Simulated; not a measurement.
Rows from a G0W0 calculation on SiO2 (Ima2) (G0W0 on LDA, plane waves, PAW; PAW set soft_1; 4×4×4 mesh, 166 empty bands, screening to 51 eV, PAW set soft_1 files), in eV. Spin-orbit coupling is left out.

```tsv
row	Σx	Σc	Vxc	Z
A	-8.04	-3.30	-13.43	0.87
B	-6.26	-2.90	-10.70	0.88
C	-26.77	4.32	-21.02	0.82
D	-6.44	-2.91	-11.27	0.87
E	-5.40	-3.15	-10.58	0.87
F	-26.27	4.31	-20.47	0.82
```

Which rows are filled states and which are empty ones, and how can one tell?

Filled: C and F. Empty: A, B, D and E. The sign of Σc tells: for a filled state bare exchange, which holds its interaction with itself, lies below Vxc (Σx − Vxc is -5.8 eV or lower here) and screening gives part back as a positive Σc. For an empty state Σx lies above Vxc (+4.4 eV or more) and the Coulomb hole leaves Σc negative.

The run (G0W0, LDA, SiO2, 12 atoms, k-mesh 4×4×4, cutoff 420 eV, 166 empty bands, screening cutoff 51 eV, contour deformation) took 41 s on 1 × NVIDIA H100 80GB HBM3 (shared by up to 6 runs) with 3 threads of AMD EPYC 7R13 (Zen 3), shared host.

[Paths, hosts, dates, memory and timing lines, banners, echoed tables and standing remarks are left out of the program output.]

[Logs are printed without paths, hosts, clocks, repeated set-up lines and the standing remarks that a program may print on its own settings, such as how far it seeks lower states.]

[Runs of the session that timed out or met a known fault of the program may be left out.]

[Cells called generated may have been cut or substituted from an entry of the Crystallography Open Database or the Materials Project.]

[Hosts, paths, dates, database ids (printed as entryN), source tags and the programs' standing remarks are cut or masked in the printed files.]
